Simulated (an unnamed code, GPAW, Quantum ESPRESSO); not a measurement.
# Bands by layer and vacuum level of the (111) face of bcc Li (12-atom slab), part 3 of 3

Aim: the bands that angle-resolved photoemission would see on the (111) face of bcc Li (12-atom slab), and the vacuum level.

unnamed code, Quantum ESPRESSO 7.5 and GPAW 26.7.0; DFT, PBE, plane-wave PAW, default files, scalar-relativistic (the session's first sound run).

So far, work function, upper face (eV): step 3 (relaxation, PBE) 2.93; step 4 (layer-resolved bands, DOS and potential, PBE) 2.91; step 6 (Quantum ESPRESSO: planar potential) 2.91.

### 8. Quantum ESPRESSO: bands

The bands are solved at chosen points on the fixed potential, and their plane-wave coefficients give each state's share by layer.

Input file bands.in:

```
&control
  calculation = 'bands'
  prefix = 'pes'
  outdir = './tmp'
  pseudo_dir = './pp'
  verbosity = 'high'
/
&system
  ibrav = 0
  nat = 12
  ntyp = 1
  ecutwfc = 40.0
  ecutrho = 200.0
  occupations = 'smearing'
  nbnd = 35
  smearing = 'fd'
  degauss = 0.00367
/
&electrons
  conv_thr = 7.2e-08
  mixing_beta = 0.3
  electron_maxstep = 120
  mixing_mode = 'local-TF'
  diago_full_acc = .true.
/
ATOMIC_SPECIES
Li 6.9400 li_pbe_v1.4.uspp.F.UPF
CELL_PARAMETERS angstrom
 4.962899654 0.000000000 0.000000000
 2.481449827 4.297997177 0.000000000
 0.000000000 0.000000000 24.143524148
ATOMIC_POSITIONS crystal
Li 0.000000000 -0.000000000 0.727202591
Li 0.333333333 0.333333333 0.680702906
Li 0.666666667 0.666666667 0.649966900
Li -0.000000000 0.000000000 0.605477121
Li 0.333333333 0.333333333 0.562939091
Li 0.666666667 0.666666667 0.520979697
Li 0.000000000 0.000000000 0.479020303
Li 0.333333333 0.333333333 0.437060909
Li 0.666666667 0.666666667 0.394522879
Li 0.000000000 -0.000000000 0.350033100
Li 0.333333333 0.333333333 0.319297094
Li 0.666666667 0.666666667 0.272797409
K_POINTS crystal
38
 -0.33333333 0.33333333 0.00000000 1
 -0.37500000 0.31250000 0.00000000 1
 -0.41666667 0.29166667 0.00000000 1
 -0.45833333 0.27083333 0.00000000 1
 0.50000000 0.25000000 0.00000000 1
 0.45833333 0.22916667 0.00000000 1
 ! [... 30 more points ...]
 -0.37500000 0.25000000 0.00000000 1
 -0.35416667 0.29166667 0.00000000 1
```

Run with:

```
> OMP_NUM_THREADS=1 mpirun -n 4 pw.x -nk 4 -in bands.in > bands.out
```

A(k,E), total over k along the path and E. Zero: Fermi level.

Ten even steps from '0' (0.02 eV⁻¹) to '9' (7.93 eV⁻¹), each cell a mean:
```
111222235566456555555444432111
111112333478997654333333321111
333333323335764333433222223333
111232233454345543233333322111
333222334531112444433222333333
433343455321112234443443333334
344445541100000113433344454333
444554211111111111233332234544
556422111100000111223333333455
653221111111111111112333344456
122211111111111111111234433221
000122111111111111122211000000
000001222221112222211000000000
000000001111211111000000000000
000000000000000000000000000000
000000000000000000000000000000
000000000000000000000000000000
000000000000000000000000000000
000000000000000000000000000000
000000000000000000000000000000
000000000000000000000000000000
000000000000000000000000000000
```
Columns: k along the path (Å⁻¹) from 0 to 2.00; rows upwards: E (eV) from -7.7 to 3.60.

Peaks of A(k,E) at the labelled points: for each region the eleven nearest the zero at most, each over 6 % of that point's highest, and the highest may be left out; weight and spread sum the levels within three half widths or 0.3 eV, so near peaks share levels. Peaks of the spectral function, the first 40 of 64 rows:

```csv
point,weight on,E (eV),A (1/eV),weight near the peak,rms spread of levels (eV)
K,total,-1.3,5.933,6,0.204
K,total,-0.92,6.108,6,0.204
K,total,-0.14,5.429,3,0.018
K,total,0.72,4.165,3,0.156
K,total,1.38,2.529,2,0.183
K,total,2.38,3.457,2,0
K,top,-1.26,1.086,1.373,0.191
K,top,-0.9,1.72,1.373,0.191
K,top,-0.14,1.532,0.85,0.017
K,top,0.74,1.124,0.876,0.164
K,top,1.02,1.043,1.221,0.285
K,top,1.38,0.862,0.726,0.183
K,top,2.38,1.507,0.894,0
K,middle,-1.3,2.949,2.298,0.18
K,middle,-0.12,2.163,1.233,0.018
K,middle,0.72,1.572,0.989,0.118
K,middle,2.36,0.255,0.11,0
Γ,total,-3.32,2.011,2,0.203
Γ,total,-2.96,2.078,2,0.203
Γ,total,-2.2,1.873,1,0
Γ,total,-1.26,1.834,1,0
Γ,total,-0.28,1.845,1,0
Γ,total,0.8,1.953,1,0
Γ,total,1.82,2.748,3,0.263
Γ,total,2.42,7.973,10,0.234
Γ,total,2.84,9.98,10,0.234
Γ,top,-2.94,0.591,0.448,0.186
Γ,top,-2.2,0.582,0.318,0
Γ,top,-1.26,0.531,0.288,0
Γ,top,-0.28,0.595,0.328,0
Γ,top,0.8,0.667,0.359,0
Γ,top,1.8,0.761,0.656,0.279
Γ,top,2.84,2.781,2.413,0.214
Γ,middle,-3.34,1.028,0.785,0.176
Γ,middle,-2.2,0.645,0.35,0
Γ,middle,-1.26,0.609,0.336,0
Γ,middle,-0.28,0.417,0.211,0
Γ,middle,0.82,0.52,0.256,0
Γ,middle,2.4,3.57,3.153,0.219
M,total,-1.78,4.013,4,0.201
```

### 9. The same cell in GPAW

This step: DFT, PBE, PAW datasets of GPAW, plane waves, scalar-relativistic (GPAW 26.7.0).

GPAW, with its own PAW datasets and plane waves, is a further check on the main run's cell.

Input file run.py:

```python
import json
import numpy as np
from ase import Atoms
from ase.parallel import paropen
from gpaw import GPAW, PW, FermiDirac, Mixer, MixerDif, setup_paths

atoms = Atoms(['Li', 'Li', 'Li', 'Li', 'Li', 'Li', 'Li', 'Li', 'Li', 'Li', 'Li', 'Li'],
              cell=[[4.9629, 0.0, 0.0], [2.48145, 4.297997, 0.0], [0.0, 0.0, 24.143524]],
              scaled_positions=[[0.0, -0.0, 0.727203], [0.333333, 0.333333, 0.680703], [0.666667, 0.666667, 0.649967], [-0.0, 0.0, 0.605477], [0.333333, 0.333333, 0.562939], [0.666667, 0.666667, 0.52098], [0.0, 0.0, 0.47902], [0.333333, 0.333333, 0.437061], [0.666667, 0.666667, 0.394523], [0.0, -0.0, 0.350033], [0.333333, 0.333333, 0.319297], [0.666667, 0.666667, 0.272797]],
              pbc=(True, True, True))
params = dict(mode=PW(500),
              xc='PBE',
              kpts={'size': (12, 12, 1), 'gamma': True},
              occupations=FermiDirac(0.05),
              nbands=-17,
              maxiter=200,
              txt='gs.txt',
              mixer=Mixer(0.05, 8, 80))
atoms.calc = calc = GPAW(**params)
atoms.get_potential_energy()
ef = calc.get_fermi_level()
nk, ns = len(calc.get_ibz_k_points()), calc.get_number_of_spins()
out = dict(free=atoms.get_potential_energy(force_consistent=True), ef=ef, nel=calc.get_number_of_electrons(), cell=atoms.cell[:], frac=atoms.get_scaled_positions(wrap=False),
           eig=[[calc.get_eigenvalues(k, s) for k in range(nk)] for s in range(ns)], forces=atoms.get_forces(apply_constraint=False))
out['v'] = calc.get_electrostatic_potential().mean(axis=(0, 1))
out['site_potential'] = calc.get_atomic_electrostatic_potentials()
dos = calc.dos(shift_fermi_level=False)
e = ef + np.arange(-30, 12, 0.05)
out['e'], out['dos'] = e - ef, dos.raw_dos(e, width=0.15)
kpts = [[-0.333333, 0.333333, 0.0], [-0.375, 0.3125, 0.0], [-0.416667, 0.291667, 0.0], [-0.458333, 0.270833, 0.0], ..., [-0.354167, 0.291667, 0.0]]  # list cut here
bands = calc.fixed_density(kpts=kpts, symmetry='off', txt='bands.txt', convergence={'bands': -4})
out['band_e'] = [[bands.get_eigenvalues(k, s) for k in range(len(kpts))] for s in range(ns)]
bands.write('bands.gpw', mode='all')
with paropen('out.json', 'w') as f:
    json.dump(out, f, default=lambda a: a.tolist())
```

Run with:

```
> OMP_NUM_THREADS=1 mpirun -n 4 gpaw python run.py > run.log
```

Numbers from this step:

| Quantity | Value |
| --- | --- |
| free energy | -21.40 eV |
| Fermi energy | -1.259 eV |
| DOS at the Fermi level | 5.976 states/eV/cell |

A(k,E), total over k along the path and E. Zero: Fermi level.

Ten even steps from '_' (0.02 eV⁻¹) to '@' (7.85 eV⁻¹), each cell a mean:
```
......::::::::--++++****==++**++++++++++++========--::......
..........::------==##%%@@@@##**++==--------------::........
--------------::------**##**==------==----::::::::::--------
......::--::::----==++++--==++++==--::------------::::......
------::::::----==++--......::========----::::::------------
==------==--==++++--::......::::========--====------------==
--========++++==::..__________....--==------======++==------
======++**==::......................::--------::::--==++====
++++**==::::::......__________......::::--------------==++++
**++--::::..............................::--------======++**
..::::::..................................::--====----::::..
______..::::..........................::::::....____________
__________..::::::::::......::::::::::....__________________
________________........::::........________________________
____________________________________________________________
____________________________________________________________
____________________________________________________________
____________________________________________________________
____________________________________________________________
____________________________________________________________
____________________________________________________________
____________________________________________________________
```
Columns: k along the path (Å⁻¹) from 0 to 2.00; rows upwards: E (eV) from -7.7 to 3.60.

Peaks of A(k,E) at the labelled points: for each region the eleven nearest the zero at most, each over 6 % of that point's highest, and the highest may be left out; weight and spread sum the levels within three half widths or 0.3 eV, so near peaks share levels. Peaks of the spectral function, the first 40 of 64 rows:

```csv
point,weight on,E (eV),A (1/eV),weight near the peak,rms spread of levels (eV)
K,total,-1.3,5.931,6,0.204
K,total,-0.92,6.105,6,0.204
K,total,-0.14,5.428,3,0.018
K,total,0.72,4.162,3,0.157
K,total,1.38,2.53,2,0.183
K,total,2.38,3.458,2,0
K,top,-1.26,1.025,1.302,0.191
K,top,-0.9,1.643,1.302,0.191
K,top,-0.14,1.51,0.84,0.017
K,top,0.74,1.109,0.867,0.165
K,top,1.02,1.027,1.202,0.285
K,top,1.38,0.844,0.712,0.182
K,top,2.38,1.49,0.884,0
K,middle,-1.3,2.991,2.342,0.181
K,middle,-0.12,2.167,1.232,0.018
K,middle,0.72,1.598,1.009,0.12
K,middle,2.36,0.257,0.111,0
Γ,total,-3.32,2.005,2,0.203
Γ,total,-2.96,2.074,2,0.203
Γ,total,-2.2,1.869,1,0
Γ,total,-1.26,1.829,1,0
Γ,total,-0.28,1.838,1,0
Γ,total,0.8,1.94,1,0
Γ,total,1.82,2.699,3,0.267
Γ,total,2.44,7.951,10,0.231
Γ,total,2.84,9.932,10,0.231
Γ,top,-2.94,0.569,0.429,0.186
Γ,top,-2.2,0.576,0.316,0
Γ,top,-1.26,0.525,0.286,0
Γ,top,-0.28,0.577,0.319,0
Γ,top,0.8,0.654,0.355,0
Γ,top,1.8,0.727,0.634,0.283
Γ,top,2.84,2.65,2.321,0.212
Γ,middle,-3.34,1.025,0.783,0.176
Γ,middle,-2.2,0.641,0.349,0
Γ,middle,-1.26,0.606,0.336,0
Γ,middle,-0.28,0.412,0.21,0
Γ,middle,0.8,0.514,0.256,0
Γ,middle,2.4,3.534,3.14,0.217
M,total,-1.78,4.009,4,0.202
```

The planar mean, electrostatic potential oscillates, so the rows of the table below give means over windows of 0.97 Å about each position, cut where the curve ends. Its maxima inside the range that stand out by 2 % of the span (Å: eV): 7.15: -0.0452, 9.08: 0.0669, 10.04: 0.0799, 11.01: -0.00711, 12.07: -0.0123, 13.13: -0.00710, 14.10: 0.0799, 15.07: 0.0670, 17.00: -0.0452. Its minima: 6.66: -0.269, 7.92: -0.837, 9.56: -0.243, 10.53: -0.308, 11.59: -0.347, 12.55: -0.347, 13.62: -0.308, 14.58: -0.243, 16.22: -0.837, 17.48: -0.269.

From the Fermi level. Planar mean, electrostatic potential against z; means over each step:

z (Å), planar mean, electrostatic potential (eV) and a bar from the least value:
```
     0.48       2.91 ##############################
     1.46       2.91 ##############################
     2.43       2.91 ##############################
     3.40       2.89 ##############################
     4.37       2.79 #############################
     5.34       2.26 #########################
     6.31       0.46 ##########
     7.28      -0.31 ####
     8.25      -0.71 
     9.21      -0.10 #####
    10.19      -0.10 #####
    11.16      -0.16 #####
    12.12      -0.17 #####
    13.10      -0.16 #####
    14.07      -0.09 #####
    15.04      -0.12 #####
    16.01      -0.76 
    16.98      -0.25 ####
    17.95       0.68 ############
    18.92       2.36 ##########################
    19.89       2.81 #############################
    20.86       2.89 ##############################
    21.83       2.91 ##############################
    22.80       2.91 ##############################
    23.77       2.91 ##############################
```

The DOS by E, zero at the Fermi level; read off at these points:

E (eV), DOS (states/eV/cell) and a bar:
```
    -4.65       0.00 
    -4.45       0.00 
    -4.25       0.00 
    -3.95       0.00 
    -3.75       0.00 
    -3.55       0.03 
    -3.35       0.58 ##
    -3.15       1.17 ####
    -2.85       2.16 #######
    -2.65       2.27 ########
    -2.45       2.46 ########
    -2.25       2.59 #########
    -2.05       3.52 ############
    -1.85       3.45 ###########
    -1.75       4.02 #############
    -1.55       3.05 ##########
    -1.35       4.22 ##############
    -1.15       4.37 ##############
    -0.95       4.57 ###############
    -0.75       4.96 ################
    -0.45       4.65 ###############
    -0.25       5.97 ####################
    -0.05       6.16 ####################
     0.15       6.76 ######################
     0.35       6.79 ######################
     0.55       7.34 ########################
     0.65       6.61 ######################
     0.85       7.19 ########################
     1.05       5.54 ##################
     1.25       5.93 ####################
     1.35       5.95 ####################
     1.45       4.91 ################
     1.65       5.35 ##################
     1.75       6.00 ####################
     1.95       4.91 ################
     2.15       3.72 ############
     2.35       6.36 #####################
     2.45       7.38 ########################
     2.55       6.56 ######################
     2.75       4.28 ##############
     3.05       4.92 ################
     3.25       4.84 ################
     3.45       9.08 ##############################
```

### 10. Cross-check between programs

Same cell, functional and SCF mesh; potentials, basis and cutoffs are each program's own. Levels count from each run's own zero.

```csv
quantity,unnamed code,QE,GPAW
"work function, upper face (eV)",2.91,2.91,2.91
level at K (eV),-0.90,-0.90,-0.90
level at K (eV),-0.14,-0.14,-0.14
level at K (eV),-0.10,-0.10,-0.10
level at K (eV),0.72,0.72,0.72
level at Γ (eV),-1.25,-1.25,-1.25
level at Γ (eV),-0.28,-0.28,-0.28
level at Γ (eV),0.81,0.81,0.81
level at Γ (eV),1.78,1.79,1.78
level at M (eV),-0.63,-0.63,-0.63
level at M (eV),0.17,0.17,0.17
level at M (eV),0.41,0.41,0.41
level at M (eV),0.41,0.41,0.41
```

### 11. What came out

```
work function          : 2.91 eV
states held at the top : 2.37 eV at K (44 % on each face)
```

What this shows: The Fermi level of the (111) face of bcc Li (12-atom slab) lies 2.91 eV below the vacuum. 1 level of weight over 0.3 between −3.0 and 3.0 eV at the labelled points keeps to the outer layers (over 36 % in the top region, under 6 % in the middle), as surface states do; it lies at 2.37 eV (K), an empty state that only inverse or two-photon photoemission would see. The plane-wave programs agree on the work function, upper face to 0.01 eV. Over the 12 levels in this table, those of QE differ from the unnamed code's by 0.001 eV on average and 0.006 eV at most, matching each to the nearest level within 0.3 eV. Over the 12 levels in this table, those of GPAW differ from the unnamed code's by 0.001 eV on average and 0.002 eV at most, matching each to the nearest level within 0.3 eV. The slab's own atoms span 11.0 Å, so bulk bands appear as a few quantum-well levels, and states of the two faces can mix.

[Logs are printed without paths, hosts, clocks, repeated set-up lines and the standing remarks that a program may print on its own settings, such as how far it seeks lower states.]

[Hosts, paths, dates, database ids (printed as entryN), source tags and the programs' standing remarks are cut or masked in the printed files.]

[Maps of the electrostatic potential energy from the unnamed code leave out the sawtooth potential of an applied field or a dipole correction, so their vacuum need not be flat; work functions include it.]
